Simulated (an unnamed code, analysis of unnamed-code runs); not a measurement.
# The substitutional impurity Zn_Al in AlAs (F-43m) at charge 0, part 2 of 2

One charge state (0) of a substitutional impurity in AlAs (F-43m), run in a cell of 64 host atoms with 1 Al taken out and 1 Zn put in.

unnamed code; plane-wave PAW DFT, PBE; relaxation and single points of a defect supercell.

So far: Starting point; Geometry, PBE.

## (3) Levels and charges at this geometry

Level of this step: plane-wave PAW DFT, PBE; single point of a neutral defect supercell on the structure relaxed with PBE (unnamed code).

The relaxed structure is kept and the sampling changed to a 2×2×2 shifted mesh. This run also reports how far each state near the gap is spread, and the spin density at the nuclei.

The sampling is now a 2×2×2 shifted mesh.

Contents of q0_M1.point/input.yaml:

```yaml
crystal:
  checkpoint: "../q0_M1.relax_smeared.run"
  host: checkpoint
basis:
  ecutwfc: 420
  xc_grid: 2
hamiltonian:
  xc: pbe
kpoints:
  mp_grid: { grid: [2, 2, 2], shift: [0.5, 0.5, 0.5] }
magnetization:
  spin_polarized: true
  initial_magnetization: 1
  spin_locking: { lock_magnetization: hard }
scf:
  occupations: { method: fermi_dirac, width: 0.01 }
  max_iter: 100
output:
  forces: true
  eigenvalues: true
  charged_corrections:
    epsilon: 9.5
    static_epsilon: 11.56
    defect_position: [0.5, 0.5, 0.5]
  eigenstates: { localisation: true }
  populations: true
  efg: {}
  band_densities: [{ bands: [v1, v1] }, { bands: [c1, c1] }]
  write_density: true
  write_potential: true
  volumetric_format: npy
checkpoint:
  read: "../q0_M1.relax_smeared.run"
  write: "../q0_M1.point.run"
  compress: false
  write_wavefunctions: false
  write_every: 100000
```

Command:

```console
dft run input.yaml --threads 4 --pin off --max-ram 14131MiB --backend cpu --events-out ev --progress --plain --runs-dir out
```

Numbers of over 12 decimals in the logs are rounded to 6 here.

Log:

```text
[...]
crystal.checkpoint: the structure is that of <dir>, a `relax` run, at its step 9: its result, under pbe at a charge of 0 e; 64 atoms read, 0 with a starting moment; crystal.structure_sha256 for this input is
[...]
Crystal: 64 atoms, lattice volume = 1503.393 Å³
Basis set: ecut = 420 eV, 29423 PW (Γ), exchange–correlation on 160×160×160 points (8 copies of the dense FFT grid, shifted against one another)
Bands: 357, of which v1, the nominal top of the filled ones, is band 293 counted from 1 (292 counted from 0)
Symmetry: 1 space group operations
[...]
k-points: 4 of 8 (time reversal used)
[...]
Starting moments: Σ|m| = 1 μB on 64 of 64 sites; this step starts from the density that it was given
[...]
SCF iter   1: F=—  HF=-175407.897587 eV  |F-HF|=—  |Δ(HF+E_count)|=         —  Δρ=1.02e-3 (↑9.51e-4 ↓1.02e-3)  dr2=1.12e-1  dr2_m=6.31e-4  M=1.000 μB ∫|m|=1.044 μB  β_m=0.30  ethr=1.89e-5  ⟨swp⟩=4.0  Hψ=15316  notcnv=0
[...]
spin=Collinear: Resta preconditioning applied to the charge; magnetization (m = ρ↑ − ρ↓) channel mixes plain (no charge-response kernel on spin).
SCF iter   2: F=—  HF=-175407.882618 eV  |F-HF|=—  |Δ(HF+E_count)|=   1.50e-2  Δρ=7.27e-4 (↑6.80e-4 ↓7.27e-4)  dr2=5.33e-2  dr2_m=3.22e-4  M=1.000 μB ∫|m|=1.042 μB  β_m=0.63  ethr=1.89e-5  ⟨swp⟩=2.0  Hψ=3304  notcnv=0
[...]
SCF iter   8: F=-175407.873107 eV  HF=-175407.873107 eV  |F-HF|=5.37e-8  |Δ(HF+E_count)|=   2.37e-6  Δρ=9.57e-7 (↑9.37e-7 ↓9.57e-7)  dr2=4.45e-8  dr2_m=5.74e-10  M=1.000 μB ∫|m|=1.036 μB  ethr=1.71e-11  ⟨swp⟩=9.2  Hψ=17274  notcnv=0
SCF 1 converged in 8 iterations: F = -175407.873107 eV  dr2 = 4.45e-8
[...]
SCF converged after 8 iterations
Stability checked in part: among states of this total moment the steps that led to this state did not find it unstable. No probe was made; neither looks for a lower state of another moment (fixed_total_moment; see scf.lower_state_search)
Magnetization: 1.0000 μB (293.0000 up, 292.0000 down)
Absolute magnetization: 1.0303 μB (∫|ρ↑−ρ↓|, with the PAW one-centre terms)
[...]
Per-site moments (μB) at R_I (Å): [(0.00176773, 1.022402), (0.00124718, 1.022025), (0.00181516, 1.022488), [... 61 left out ...]
Free energy (F): -175407.873107 eV
[...]
Internal energy: -175407.865105 eV  (E = F + TS)
E sigma→0 (E₀):  -175407.869106 eV
Entropy (-TS):   -0.008002 eV (-0.125 meV/atom)
Fermi energy:    5.937647 (↑ 6.929366, ↓ 5.937647) eV
[...]
--- Forces (eV/Å), atoms counted from 1 ---
  atom   1  Al     0.01506756     0.01574251     0.01652000
  atom   2  Al     0.02505257     0.01820504     0.01744551
  [... 5 atoms left out ...]
  atom   8  As     0.00239207     0.00250180    -0.05842686
  [... 10 atoms left out ...]
  atom  19  Al     0.00739179     0.00731727    -0.00013363
  [... 8 atoms left out ...]
  atom  28  Al     0.00654838    -0.00241169     0.00752171
  [... 2 atoms left out ...]
  atom  31  As     0.00441485    -0.05980614     0.00673054
  [... 10 atoms left out ...]
  atom  42  Al    -0.00582623     0.03418192     0.03514529
  [... 1 atom left out ...]
  atom  44  Al     0.03388595    -0.00468325     0.03440014
  [... 1 atom left out ...]
  atom  46  As    -0.06320859    -0.06468252    -0.06189776
  [... 3 atoms left out ...]
  atom  50  Al    -0.00349830     0.00579767     0.00874099
  [... 2 atoms left out ...]
  atom  53  As    -0.05783711     0.00403729     0.00605475
  [... 3 atoms left out ...]
  atom  57  Zn     0.03072832     0.03107018     0.02718523
  [... 7 atoms left out ...]
  max |Σ_I F_I| component: 1.77e-5 eV/Å
--- PAW observables at the nuclei: V_zz in 10²¹ V/m², potentials from the cell's mean, atoms counted from 1 ---
  [... 14 lines on atoms farther from the defect left out ...]
  atom   8  As V_zz =    -2.537860   η = 0.8589   by run symmetry: allowed
            electrostatic potential = -4513.064341 V   contact ρ = 235489.043139 e/Å³   contact ρ_s (e/Å³): all electrons -0.011181, valence -0.050705
  [... 20 lines on atoms farther from the defect left out ...]
  atom  19  Al V_zz =    -0.342177   η = 0.0048   by run symmetry: allowed
[...]
atom  28  Al V_zz =    -0.345045   η = 0.0229   by run symmetry: allowed
[...]
atom  31  As V_zz =    -2.549360   η = 0.8478   by run symmetry: allowed
[...]
atom  42  Al V_zz =    -0.533897   η = 0.5000   by run symmetry: allowed
[...]
atom  44  Al V_zz =    -0.532295   η = 0.5055   by run symmetry: allowed
[...]
atom  46  As V_zz =    +2.065108   η = 0.0051   by run symmetry: allowed
[...]
atom  50  Al V_zz =    -0.344332   η = 0.0398   by run symmetry: allowed
[...]
atom  53  As V_zz =    -2.555762   η = 0.8433   by run symmetry: allowed
[...]
atom  57  Zn V_zz =    +1.689079   η = 0.0074   by run symmetry: allowed
[...]
--- Band table (eV; the first three rows and the last of 8) ---
[...]
[... further k-points left out ...]
--- Löwdin populations: 64 sites ---
  site symbol       q [e]    m [muB]
     0     Al      2.6095     0.0008
     1     Al      2.6099    -0.0001
  [... 5 atoms left out ...]
     7     As     15.5444     0.0590
  [... 10 atoms left out ...]
    18     Al      2.6137     0.0031
  [... 8 atoms left out ...]
    27     Al      2.6137     0.0031
  [... 2 atoms left out ...]
    30     As     15.5445     0.0587
  [... 10 atoms left out ...]
    41     Al      2.6147    -0.0009
  [... 1 atom left out ...]
    43     Al      2.6147    -0.0009
  [... 1 atom left out ...]
    45     As     15.5101     0.1207
  [... 3 atoms left out ...]
    49     Al      2.6137     0.0031
  [... 2 atoms left out ...]
    52     As     15.5445     0.0586
  [... 3 atoms left out ...]
    56     Zn     10.7720     0.0040
  [... 7 atoms left out ...]
  spilling = 0.003073 (of n_electrons = 585.000000)
--- Band densities, each state counted as filled ---
  window                                       electrons  max residual (eV)  cut levels
  bands: [v1, v1]                    1.000000 + 1.000000             6.0e-8           2
  bands: [c1, c1]                    1.000000 + 1.000000             1.2e-4           0
```

Elapsed: 5.1 min, on 4 threads of Arm Neoverse V2, shared host; peak memory 9.5 GiB.

Under PBE at a 2×2×2 shifted mesh the largest force component on this structure is 0.06 eV/Å.

From eigenstates.tsv, first k-point; energies on the run's zero. The participation number counts the atoms that a state is spread over, of 64; bands count from 0.

```
spin  band  energy (eV)  occupation  participation  largest share on  share
down   286        5.366        1.00           43.0              As22   0.06
down   287        5.379        1.00           16.4               As8   0.20
down   288        5.527        1.00           46.5              As21   0.03
down   289        5.628        1.00           39.7              As31   0.05
down   290        5.652        1.00           38.0              As46   0.07
down   291        5.925        0.79           35.5              As53   0.08
down   292        5.968        0.04           32.9              As46   0.10
down   293        7.952        0.00           58.8              Al11   0.02
down   294        7.961        0.00           58.1               Al1   0.03
down   295        7.963        0.00           58.7               Al4   0.02
down   296        8.172        0.00           59.4               Al9   0.02
  up   287        5.347        1.00           16.6               As8   0.20
  up   288        5.508        1.00           46.4              As21   0.03
  up   289        5.606        1.00           39.5              As31   0.06
  up   290        5.615        1.00           38.5              As46   0.08
  up   291        5.902        1.00           37.3              As53   0.07
  up   292        5.919        1.00           38.0              As46   0.09
  up   293        7.947        0.00           58.8              Al11   0.02
  up   294        7.956        0.00           58.2               Al1   0.03
  up   295        7.958        0.00           58.8               Al4   0.02
  up   296        8.167        0.00           59.5               Al9   0.02
  up   297        8.541        0.00           58.7              Al25   0.02
```

Löwdin populations of the atoms near the centre, and their excess over far atoms of the same element, which can also hold differences between inequivalent host sites (the log counts sites from 0):

```
atom  distance from the centre (Å)  electrons  excess
Zn57                          0.02     10.772       -
 As8                          2.48     15.544   0.211
As31                          2.48     15.544   0.211
As53                          2.48     15.545   0.211
As46                          2.50     15.510   0.177
Al19                          4.03      2.614   0.004
Al42                          4.03      2.615   0.004
Al28                          4.03      2.614   0.003
```

The largest moments in the atoms' spheres: As46 0.05, As8 0.03, As31 0.03, As53 0.03, As48 0.02, As47 0.02 μB.

Isotropic hyperfine couplings from the contact spin densities (Fermi contact term with core polarisation, no dipolar part), the largest:

```
atom  isotope  distance from the centre (Å)  contact spin density (e/Å³)  A (MHz)
Zn57     67Zn                          0.02                       -0.195     -8.1
As46     75As                          2.50                       0.0574      6.5
Al59     27Al                          4.04                      -0.0373     -6.5
Al42     27Al                          4.03                      -0.0373     -6.5
Al44     27Al                          4.03                      -0.0373     -6.4
Al10     27Al                          7.01                      -0.0257     -4.4
Al36     27Al                          7.01                      -0.0257     -4.4
Al43     27Al                          7.01                      -0.0257     -4.4
Al17     27Al                          8.10                      -0.0251     -4.3
 Al9     27Al                          8.10                      -0.0251     -4.3
```

Spin density in the ac plane at fractional y = 0.500, through the centre, with atoms of Al and Zn within 0.45 Å of it.

Ten even steps from '0' (-0.01 × 1e-2 e/Å³) to '9' (2.78 × 1e-2 e/Å³), each cell a mean:
```
00000000000000000000000000000000
00000000000000000000000000000000
00000000000000000000000000000000
00000000000000000000000000000000
00000000000000000000000000000000
00000000000000000000000000000000
00000000000000000000000000000000
00000000000000000000000000000000
00000000000000000011000000000000
00000000000000000011100000000000
00000000000000000011000000000000
00000000000000059200000000000000
00000000000000034100000000000000
00000000000000000000000000000000
00000000000000000000000000000000
00000000000000000000000000000000
00000000000000000000000000000000
00000000000000000000000000000000
00000000000000000000000000000000
00000000000000000000000000000000
00000000000000000000000000000000
00000000000000000000000000000000
00000000000000000000000000000000
00000000000000000000000000000000
```
Columns run along a (11.5 Å), rows up along c (11.5 Å). Atoms in or near the plane, at fractional coordinates: Al at (0.00, 0.00), Al at (0.25, 0.25), Al at (0.00, 0.50), Al at (0.25, 0.75), Al at (0.50, 0.00), Al at (0.75, 0.25), Zn at (0.50, 0.50), Al at (0.75, 0.75).

Valence density in the ac plane at fractional y = 0.500, through the centre, with atoms of Al and Zn within 0.45 Å of it. It is the smooth field of the valence electrons, not physical close to the nuclei.

Values in e/Å³, 13 rows by 16 columns, each cell a mean:
```
 0  0  0  0  0  0  0  0  0  0  0  0  0  0  0  0
 0  0  0  0  0  0  0  0  0  0  0  0  0  0  0  0
 0  0  0  0  0  0  0  0  0  0  0  0  0  0  0  0
 0  0  0  0  0  0  0  0  0  0  0  0  0  0  0  0
 0  0  0  0  0  0  0  0  0  0  0  0  0  0  0  0
 0  0  0  0  0  0  0  1  1  0  0  0  0  0  0  0
 0  0  0  0  0  0  0  7 14  0  0  0  0  0  0  0
 0  0  0  0  0  0  0  0  1  0  0  0  0  0  0  0
 0  0  0  0  0  0  0  0  0  0  0  0  0  0  0  0
 0  0  0  0  0  0  0  0  0  0  0  0  0  0  0  0
 0  0  0  0  0  0  0  0  0  0  0  0  0  0  0  0
 0  0  0  0  0  0  0  0  0  0  0  0  0  0  0  0
 0  0  0  0  0  0  0  0  0  0  0  0  0  0  0  0
```
Columns run along a (11.5 Å), rows up along c (11.5 Å). Atoms in or near the plane, at fractional coordinates: Al at (0.00, 0.00), Al at (0.25, 0.25), Al at (0.00, 0.50), Al at (0.25, 0.75), Al at (0.50, 0.00), Al at (0.75, 0.25), Zn at (0.50, 0.50), Al at (0.75, 0.75).

Electrostatic potential energy in the ac plane at fractional y = 0.500, through the centre, with atoms of Al and Zn within 0.45 Å of it. With pseudopotentials it is smooth inside the atoms' cores, unlike the true potential.

Ten even steps from '_' (-12 eV) to '@' (11 eV), each cell a mean:
```
--..::##%%@@@@@@@@@@@@@@%%++..::--..::##%%@@@@@@@@@@@@@@%%++..::
::--**%%@@@@@@@@@@@@@@@@%%##++::::--**%%@@@@@@@@@@@@@@@@%%##++::
##%%%%%%%%@@@@@@@@@@@@@@%%%%%%####%%%%%%%%@@@@@@@@@@@@@@%%%%%%##
@@@@@@@@%%%%##**++**%%%%@@@@@@@@@@@@@@@@%%%%##**++**%%%%@@@@@@@@
@@@@@@@@%%**--......==##@@@@@@@@@@@@@@@@%%**::......==##@@@@@@@@
@@@@@@@@%%==__==++::..**%%@@@@@@@@@@@@@@%%==__==++::..**%%@@@@@@
@@@@@@@@%%++__::--..::##%%@@@@@@@@@@@@@@%%++__::--..::##%%@@@@@@
@@@@@@@@%%##++::::--**%%@@@@@@@@@@@@@@@@%%##==::::--**%%@@@@@@@@
@@@@@@@@%%%%%%####%%%%%%@@@@@@@@@@@@@@@@@@%%%%####%%%%%%%%@@@@@@
++**##%%@@@@@@@@@@@@@@@@@@%%%%##**##%%@@@@@@@@@@@@@@@@@@%%%%##**
....==##@@@@@@@@@@@@@@@@@@##--____..++%%@@@@@@@@@@@@@@@@%%**::..
++::..**%%@@@@@@@@@@@@@@%%++________..##@@@@@@@@@@@@@@@@%%==__==
--..::##%%@@@@@@@@@@@@@@%%++________::%%@@@@@@@@@@@@@@@@%%++..::
::--**%%@@@@@@@@@@@@@@@@@@%%++::..--##%%@@@@@@@@@@@@@@@@%%##++::
##%%%%%%%%@@@@@@@@@@@@@@@@@@%%%%%%%%@@@@@@@@@@@@@@@@@@@@%%%%%%##
@@@@@@@@%%%%##**++**##%%@@@@@@@@@@@@@@@@%%%%##**++**##%%@@@@@@@@
@@@@@@@@%%**::......==##@@@@@@@@@@@@@@@@%%**::......==##@@@@@@@@
@@@@@@@@%%==__==++::..**%%@@@@@@@@@@@@@@%%==__==++::..**%%@@@@@@
@@@@@@@@%%++..::--..::##%%@@@@@@@@@@@@@@%%++__::--..::##%%@@@@@@
@@@@@@@@%%##++::::--**%%@@@@@@@@@@@@@@@@%%##++::::--**%%@@@@@@@@
@@@@@@@@%%%%%%%%##%%%%%%%%@@@@@@@@@@@@@@%%%%%%####%%%%%%%%@@@@@@
++**##%%@@@@@@@@@@@@@@@@%%%%##**++**##%%@@@@@@@@@@@@@@@@%%%%##**
....==##@@@@@@@@@@@@@@@@%%**::......==##@@@@@@@@@@@@@@@@%%**::..
++::..**%%@@@@@@@@@@@@@@%%==__==++::..**%%@@@@@@@@@@@@@@%%==__==
```
Columns run along a (11.5 Å; values clipped at the 3rd and 97th percentile), rows up along c (11.5 Å). Atoms in or near the plane, at fractional coordinates: Al at (0.00, 0.00), Al at (0.25, 0.25), Al at (0.00, 0.50), Al at (0.25, 0.75), Al at (0.50, 0.00), Al at (0.75, 0.25), Zn at (0.50, 0.50), Al at (0.75, 0.75).

## (4) What came out

```yaml
charge: 0
total_moment: 1.00 μB, locked in the input
energy_gained_in_the_first_finished_relaxation_of_this_state_as_set_up: 0.73 eV, from the randomly displaced start
largest_displacement_from_the_ideal_sites: 0.03 Å
neighbours_of_zn57: As 2.47, As 2.47, As 2.47, As 2.52, Al 4.02, Al 4.02, Al 4.02, Al 4.04, Al 4.04, Al 4.04, Al 4.04, Al 4.04, Al 4.04, Al 4.05 Å
move_of_zn57_off_its_site: 0.02 Å
states_at_the_filling_edge: filled in part
```

**Reading.** At charge 0 the cell relaxes by 0.73 eV from its start (a figure that depends in part on that start) in its first finished relaxation; after the last one (PBE) atoms stand up to 0.03 Å from the ideal sites. place-levels (PBE) holds charge 0 at 1 μB, and puts (0/−1) at 0.10 eV above the valence top, with a gap of 1.50 eV. The energy fell by 0.730 eV from the randomly displaced start; against the sites as typed, Al51 ends farthest off, by 0.03 Å. Under PBE at a 2×2×2 shifted mesh, some levels at the filling edge are filled in part, under a smearing of 0.01 eV. Under PBE the spin or a carrier reads as spread out; as far as it is, those hyperfine couplings shrink as the cell grows and aren't those of a centre alone. Keep in mind: PBE makes the gap too small and tends to spread out bound carriers.

[Logs are printed without paths, hosts, clocks, repeated set-up lines and the standing remarks that a program may print on its own settings, such as how far it seeks lower states.]

[Hosts, paths, dates, database ids (printed as entryN), source tags and the programs' standing remarks are cut or masked in the printed files.]

[A defect's name tells the site on which it was built; relaxed atoms can leave that site.]

[For some hosts the program warned that the k-mesh of the response run may be too coarse for force constants and the static dielectric constant; such warnings are not shown here.]
